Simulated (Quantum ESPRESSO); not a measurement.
**YFe2Si2: parallel and opposed starts**

Does YFe2Si2 prefer parallel or opposed moments, or none?

Main program and level: Quantum ESPRESSO 7.5; PBE; plane waves with GBRV 1.5 PBE potentials, no spin-orbit coupling.

## Step 1: The structure

It takes space group I4/mmm (No. 139, tetragonal). Conventional cell: a = 3.923 Å, b = 3.923 Å, c = 9.951 Å, α = 90.00°, β = 90.00°, γ = 90.00°. Y has 10 Si at 3.09 to 3.61 Å and 8 Fe at 3.17 Å nearest. Fe has 4 Si at 2.26 Å and 4 Fe at 2.77 Å and 4 Y at 3.17 Å nearest. Nearest to Si lie 4 Fe at 2.26 Å and 5 Si at 2.73 to 3.57 Å and 5 Y at 3.09 to 3.61 Å. Farther neighbours are not listed.

Structure file:

```cif
data_structure
_symmetry_space_group_name_H-M 'I4/mmm'
_symmetry_Int_Tables_number 139
_cell_length_a 3.9230
_cell_length_b 3.9230
_cell_length_c 9.9510
_cell_angle_alpha 90.000
_cell_angle_beta 90.000
_cell_angle_gamma 90.000
_cell_volume 153.15
loop_
_atom_site_label
_atom_site_type_symbol
_atom_site_symmetry_multiplicity
_atom_site_Wyckoff_symbol
_atom_site_fract_x
_atom_site_fract_y
_atom_site_fract_z
_atom_site_occupancy
Y1 Y 2 a 0.00000 0.00000 0.00000 1
Fe1 Fe 4 d 0.00000 0.50000 0.25000 1
Si1 Si 4 e 0.50000 0.50000 0.13735 1
```

The cell comes from Materials Project 2023-11-01, a database of computed structures, and need not be the stable phase.

## Step 2: Start 1: ferro ++

The signs are those of the starting moments on the seeded atoms, the atoms that are given a moment.

Input file pw.in:

```
&CONTROL
  calculation = 'scf'
  prefix = 'pwscf'
  outdir = './tmp'
  pseudo_dir = './pseudo'
  disk_io = 'nowf'
/
&SYSTEM
  ibrav = 0
  celldm(1) = 8
  nat = 5
  ntyp = 3
  ecutwfc = 40
  ecutrho = 280
  nbnd = 38
  occupations = 'smearing'
  smearing = 'fd'
  degauss = 0.00367493
  nspin = 2
  starting_magnetization(1) = 0
  starting_magnetization(2) = 0.175
  starting_magnetization(3) = 0
/
&ELECTRONS
  conv_thr = 1d-08
  electron_maxstep = 150
  mixing_beta = 0.3
/
ATOMIC_SPECIES
Y      88.9058 y_pbe_v1.4.uspp.F.UPF
Fe     55.8450 fe_pbe_v1.5.uspp.F.UPF
Si     28.0850 si_pbe_v1.uspp.F.UPF
CELL_PARAMETERS alat
  -0.4633372241817    0.4633372241817    1.1752915416344
   0.4633372241817   -0.4633372241817    1.1752915416344
   0.4633372241817    0.4633372241817   -1.1752915416344
ATOMIC_POSITIONS crystal
Y       0.0000000000    0.0000000000    0.0000000000
Fe      0.7500000000    0.2500000000    0.5000000000
Fe      0.2500000000    0.7500000000    0.5000000000
Si      0.6373464200    0.6373464200    0.0000000000
Si      0.3626535800    0.3626535800    0.0000000000
K_POINTS automatic
12 12 12 0 0 0
```

Command:

```console
$ OMP_NUM_THREADS=1 mpirun -n 4 pw.x -nk 4 -in pw.in > pw.out
```

Output:

```text
Program PWSCF v.7.5 starts

     Message from routine setup:
     using ibrav=0 with symmetry is DISCOURAGED, use correct ibrav instead

     K-points division:     npool     =       4
     Subspace diagonalization in iterative solution of the eigenvalue problem:

     G-vector sticks info
     --------------------
     sticks:   dense  smooth     PW     G-vecs:    dense   smooth      PW
     Sum        2185    1253    439                40803    17713    3719

     Using Slab Decomposition

     bravais-lattice index     =            0
     lattice parameter (alat)  =       8.0000  a.u.
     unit-cell volume          =     516.7375 (a.u.)^3
     number of atoms/cell      =            5
     number of atomic types    =            3
     number of electrons       =        51.00
     number of Kohn-Sham states=           38
     kinetic-energy cutoff     =      40.0000  Ry
     charge density cutoff     =     280.0000  Ry
     scf convergence threshold =      1.0E-08
     mixing beta               =       0.3000
     number of iterations used =            8  plain     mixing
     Exchange-correlation= SLA  PW   PBE  PBE
                           (   1   4   3   4   0   0   0)

     celldm(1)=   8.000000  celldm(2)=   0.000000  celldm(3)=   0.000000
     celldm(4)=   0.000000  celldm(5)=   0.000000  celldm(6)=   0.000000

     crystal axes: (cart. coord. in units of alat)
               a(1) = (  -0.463337   0.463337   1.175292 )
               a(2) = (   0.463337  -0.463337   1.175292 )
               a(3) = (   0.463337   0.463337  -1.175292 )

     reciprocal axes: (cart. coord. in units 2 pi/alat)
               b(1) = ( -0.000000  1.079128  0.425426 )
               b(2) = (  1.079128 -0.000000  0.425426 )
               b(3) = (  1.079128  1.079128  0.000000 )

     PseudoPot. # 1 for Y  read from file:
     y_pbe_v1.4.uspp.F.UPF
     Pseudo is Ultrasoft + core correction, Zval = 11.0
     Generated by new atomic code, or converted to UPF format
     Using radial grid of  885 points,  6 beta functions with:
                l(1) =   0
                l(2) =   0
                l(3) =   1
                l(4) =   1
                l(5) =   2
                l(6) =   2
     Q(r) pseudized with  8 coefficients,  rinner =    1.200   1.200   1.200
                                                       1.200   1.200

     PseudoPot. # 2 for Fe read from file:
     fe_pbe_v1.5.uspp.F.UPF
     Pseudo is Ultrasoft + core correction, Zval = 16.0
     Generated by new atomic code, or converted to UPF format
     Using radial grid of  861 points,  6 beta functions with:
                l(1) =   0
                l(2) =   0
                l(3) =   1
                l(4) =   1
                l(5) =   2
                l(6) =   2
     Q(r) pseudized with  8 coefficients,  rinner =    1.000   1.000   1.000
                                                       1.000   1.000

     PseudoPot. # 3 for Si read from file:
     si_pbe_v1.uspp.F.UPF
     Pseudo is Ultrasoft + core correction, Zval =  4.0
     Generated by new atomic code, or converted to UPF format
     Using radial grid of  899 points,  6 beta functions with:
                l(1) =   0
                l(2) =   0
                l(3) =   1
                l(4) =   1
                l(5) =   2
                l(6) =   2
     Q(r) pseudized with  8 coefficients,  rinner =    0.900   0.900   0.900
                                                       0.900   0.900

     atomic species   valence    mass     pseudopotential
     Y                11.00    88.90580     Y ( 1.00)
     Fe               16.00    55.84500     Fe( 1.00)
     Si                4.00    28.08500     Si( 1.00)

     Starting magnetic structure
     atomic species   magnetization
     Y               0.000
     Fe              0.175
     Si              0.000

     16 Sym. Ops., with inversion, found

   Cartesian axes

     site n.     atom                  positions (alat units)
         1        Y      tau(   1) = (   0.0000000   0.0000000   0.0000000  )
         2        Fe     tau(   2) = (   0.0000000   0.4633372   0.5876458  )
         3        Fe     tau(   3) = (   0.4633372   0.0000000   0.5876458  )
         4        Si     tau(   4) = (   0.0000000  -0.0000000   1.4981357  )
         5        Si     tau(   5) = (  -0.0000000  -0.0000000   0.8524474  )

     number of k points=   163  Fermi-Dirac smearing, width (Ry)=  0.0037

     Number of k-points >= 100: set verbosity='high' to print them.

     Dense  grid:    40803 G-vectors     FFT dimensions: (  60,  60,  60)

     Smooth grid:    17713 G-vectors     FFT dimensions: (  45,  45,  45)

     Check: negative core charge=   -0.000024
     Generating pointlists ...
     new r_m :   0.3013 (alat units)  2.4106 (a.u.) for type    1
     new r_m :   0.2201 (alat units)  1.7611 (a.u.) for type    2
     new r_m :   0.2201 (alat units)  1.7611 (a.u.) for type    3

     Initial potential from superposition of free atoms

     starting charge      48.9942, renormalised to      51.0000
     Starting wfcs are   47 randomized atomic wfcs

     Self-consistent Calculation

     iteration #  1     ecut=    40.00 Ry     beta= 0.30
     Davidson diagonalization with overlap
     ethr =  1.00E-02,  avg # of iterations =  3.4

     total energy              =    -612.79596965 Ry
     estimated scf accuracy    <       1.29730738 Ry

     total magnetization       =     3.05 Bohr mag/cell
     absolute magnetization    =     3.70 Bohr mag/cell

     iteration #  2     ecut=    40.00 Ry     beta= 0.30
     Davidson diagonalization with overlap
     ethr =  2.54E-03,  avg # of iterations =  1.7

     total energy              =    -612.82125186 Ry
     estimated scf accuracy    <       0.36359196 Ry

     total magnetization       =     2.72 Bohr mag/cell
     absolute magnetization    =     3.42 Bohr mag/cell

     iteration #  3     ecut=    40.00 Ry     beta= 0.30
     Davidson diagonalization with overlap
     ethr =  7.13E-04,  avg # of iterations =  2.5

     total energy              =    -612.83340086 Ry
     estimated scf accuracy    <       0.97887653 Ry

     total magnetization       =     2.98 Bohr mag/cell
     absolute magnetization    =     3.70 Bohr mag/cell

     [... further iterations left out ...]

     iteration # 16     ecut=    40.00 Ry     beta= 0.30
     Davidson diagonalization with overlap
     ethr =  6.59E-09,  avg # of iterations =  4.1

     total energy              =    -612.94497016 Ry
     estimated scf accuracy    <       0.00000053 Ry

     total magnetization       =     0.63 Bohr mag/cell
     absolute magnetization    =     0.77 Bohr mag/cell

     iteration # 17     ecut=    40.00 Ry     beta= 0.30
     Davidson diagonalization with overlap
     ethr =  1.05E-09,  avg # of iterations =  2.1

     total energy              =    -612.94497063 Ry
     estimated scf accuracy    <       0.00000011 Ry

     total magnetization       =     0.63 Bohr mag/cell
     absolute magnetization    =     0.77 Bohr mag/cell

     iteration # 18     ecut=    40.00 Ry     beta= 0.30
     Davidson diagonalization with overlap
     ethr =  2.11E-10,  avg # of iterations =  3.3

     total energy              =    -612.94497104 Ry
     estimated scf accuracy    <       0.00000004 Ry

     total magnetization       =     0.64 Bohr mag/cell
     absolute magnetization    =     0.78 Bohr mag/cell

     iteration # 19     ecut=    40.00 Ry     beta= 0.30
     Davidson diagonalization with overlap
     ethr =  6.90E-11,  avg # of iterations =  3.2

     Magnetic moment per site  (integrated on atomic sphere of radius R)
     atom   1 (R=0.301)  charge=  8.8921  magn= -0.0059
     atom   2 (R=0.220)  charge= 14.0422  magn=  0.3323
     atom   3 (R=0.220)  charge= 14.0422  magn=  0.3323
     atom   4 (R=0.220)  charge=  1.6953  magn= -0.0148
     atom   5 (R=0.220)  charge=  1.6953  magn= -0.0148

     End of self-consistent calculation

     Number of k-points >= 100: set verbosity='high' to print the bands.

     the Fermi energy is    13.0956 ev

!    total energy              =    -612.94497128 Ry
     estimated scf accuracy    <          8.3E-09 Ry
     smearing contrib. (-TS)   =      -0.00304277 Ry
     internal energy E=F+TS    =    -612.94192851 Ry

     The total energy is F=E-TS. E is the sum of the following terms:
     one-electron contribution =    -388.38901468 Ry
     hartree contribution      =     217.83050452 Ry
     xc contribution           =     -94.64358013 Ry
     ewald contribution        =    -347.73983822 Ry

     total magnetization       =     0.64 Bohr mag/cell
     absolute magnetization    =     0.78 Bohr mag/cell

     convergence has been achieved in  19 iterations

=------------------------------------------------------------------------------=
   JOB DONE.
=------------------------------------------------------------------------------=
```

The job ended after 7.2 min (4 MPI ranks of Arm Neoverse V1, shared host; peak memory 0.94 GiB).

Spin moment in the atom's sphere by atom:

```
atom  spin moment in the atom's sphere (μB)
  Y1                                 -0.006
 Fe2                                  0.332
 Fe3                                  0.332
 Si4                                 -0.015
 Si5                                 -0.015
```

Read from the output:

```yaml
smearing_term_ts: 0.04140 eV
magnetization: 0.638 μB
absolute_magnetization: 0.779 μB
final_state: ferromagnetic
```

Spin density in the ac plane of the conventional cell at fractional y = 0.000, with atoms of Y and Fe and Si within 0.2 Å of it.

Values in e/Å³, 24 rows by 14 columns, each cell a mean:
```
 0.00  0.00  0.00  0.00  0.00  0.00  0.00  0.00  0.00  0.00  0.00  0.00  0.00  0.00
 0.00  0.00  0.00  0.00  0.00  0.00  0.00  0.00  0.00  0.00  0.00  0.00  0.00  0.00
 0.00  0.00  0.00  0.00  0.00  0.00  0.00  0.00  0.00  0.00  0.00  0.00  0.00  0.00
 0.00  0.00  0.00  0.00  0.01  0.01  0.01  0.01  0.01  0.01  0.00  0.00  0.00  0.00
 0.00  0.00  0.00  0.01  0.02  0.07  0.13  0.12  0.11  0.05  0.01  0.00  0.00  0.00
 0.00  0.00  0.00  0.01  0.04  0.18  0.54  0.64  0.38  0.09  0.02  0.00  0.00  0.00
 0.00  0.00  0.00  0.00  0.03  0.15  0.40  0.44  0.31  0.08  0.01  0.00  0.00  0.00
 0.00  0.00  0.00  0.00  0.01  0.03  0.04  0.04  0.04  0.02  0.00  0.00  0.00  0.00
-0.02  0.00  0.00  0.00  0.00  0.00  0.00  0.00  0.00  0.00  0.00  0.00  0.00 -0.01
 0.00  0.00  0.00  0.00  0.00  0.00  0.00  0.00  0.00  0.00  0.00  0.00  0.00  0.00
 0.00  0.00  0.00  0.00  0.00  0.00  0.00  0.00  0.00  0.00  0.00  0.00  0.00  0.00
 0.00  0.00  0.00  0.00  0.00  0.00  0.00  0.00  0.00  0.00  0.00  0.00  0.00  0.00
 0.00  0.00  0.00  0.00  0.00  0.00  0.00  0.00  0.00  0.00  0.00  0.00  0.00  0.00
 0.00  0.00  0.00  0.00  0.00  0.00  0.00  0.00  0.00  0.00  0.00  0.00  0.00  0.00
-0.01  0.00  0.00  0.00  0.00  0.00  0.00  0.00  0.00  0.00  0.00  0.00  0.00  0.00
-0.01  0.00  0.00  0.00  0.00  0.01  0.01  0.01  0.01  0.01  0.00  0.00  0.00 -0.01
 0.00  0.00  0.00  0.00  0.02  0.07  0.14  0.12  0.11  0.04  0.01  0.00  0.00  0.00
 0.00  0.00  0.00  0.00  0.03  0.19  0.55  0.64  0.39  0.09  0.02  0.00  0.00  0.00
 0.00  0.00  0.00  0.01  0.03  0.15  0.38  0.43  0.30  0.08  0.02  0.00  0.00  0.00
 0.00  0.00  0.00  0.00  0.01  0.03  0.04  0.04  0.04  0.03  0.01  0.00  0.00  0.00
 0.00  0.00  0.00  0.00  0.00  0.01  0.01  0.00  0.01  0.00  0.00  0.00  0.00  0.00
 0.00  0.00  0.00  0.00  0.00  0.00  0.00  0.00  0.00  0.00  0.00  0.00  0.00  0.00
 0.00  0.00  0.00  0.00  0.00  0.00  0.00  0.00  0.00  0.00  0.00  0.00  0.00  0.00
 0.00  0.00  0.00  0.00  0.00  0.00  0.00  0.00  0.00  0.00  0.00  0.00  0.00  0.00
```
Columns run along a (3.9 Å), rows up along c (10.0 Å), edges of the conventional cell, whose origin can differ from the input's. Atoms in or near the plane, at fractional coordinates: Y at (0.00, 0.00), Fe at (0.50, 0.75), Fe at (0.50, 0.25), Si at (0.00, 0.64), Si at (0.00, 0.36).

Valence density in the ac plane of the conventional cell at fractional y = 0.000, with atoms of Y and Fe and Si within 0.2 Å of it. It is the smooth field of the valence electrons, not physical close to the nuclei.

Values in e/Å³, 24 rows by 14 columns, each cell a mean:
```
 2  3  2  1  0  0  0  0  0  0  0  1  3  2
 2  2  1  0  0  0  0  0  0  0  0  1  1  2
 0  0  0  0  0  0  0  0  0  0  0  0  0  0
 0  0  0  0  0  0  0  1  0  0  0  0  0  0
 0  0  0  0  1  2  6  7  4  1  0  0  0  0
 0  0  0  0  1  8 21 22 16  4  1  0  0  0
 0  0  0  0  1  5 15 18 11  3  1  0  0  0
 0  0  0  1  1  1  2  3  2  1  1  1  0  0
 2  0  0  0  0  0  0  0  0  0  0  0  0  1
 0  0  0  0  0  0  0  0  0  0  0  0  0  0
 0  0  0  0  0  0  0  0  0  0  0  0  0  0
 0  0  0  0  0  0  0  0  0  0  0  0  0  0
 0  0  0  0  0  0  0  0  0  0  0  0  0  0
 0  0  0  0  0  0  0  0  0  0  0  0  0  0
 1  0  0  0  0  0  0  0  0  0  0  0  0  0
 1  0  0  0  0  0  0  1  0  0  0  0  0  0
 0  0  0  1  1  2  6  7  4  1  1  0  0  0
 0  0  0  0  1  8 21 22 16  4  1  0  0  0
 0  0  0  0  1  5 16 18 11  3  1  0  0  0
 0  0  0  0  0  1  2  3  1  1  0  0  0  0
 0  0  0  0  0  0  0  0  0  0  0  0  0  0
 1  1  0  0  0  0  0  0  0  0  0  0  0  1
 3  3  1  0  0  0  0  0  0  0  0  1  2  3
 1  2  3  1  0  0  0  0  0  0  0  2  3  2
```
Columns run along a (3.9 Å), rows up along c (10.0 Å), edges of the conventional cell, whose origin can differ from the input's. Atoms in or near the plane, at fractional coordinates: Y at (0.00, 0.00), Fe at (0.50, 0.75), Fe at (0.50, 0.25), Si at (0.00, 0.64), Si at (0.00, 0.36).

(Part 1 of 2 ends here.)

[Logs and program files are shortened in this print: banners, set-up blocks, solver, clock and traceback lines can be left out without a mark of their own.]

[Logs are printed without paths, hosts, clocks, repeated set-up lines and the standing remarks that a program may print on its own settings, such as how far it seeks lower states.]

[Hosts, paths, dates, database ids (printed as entryN), source tags and the programs' standing remarks are cut or masked in the printed files.]

[Where a cell is said to come from a database of computed structures, the database is the Materials Project.]
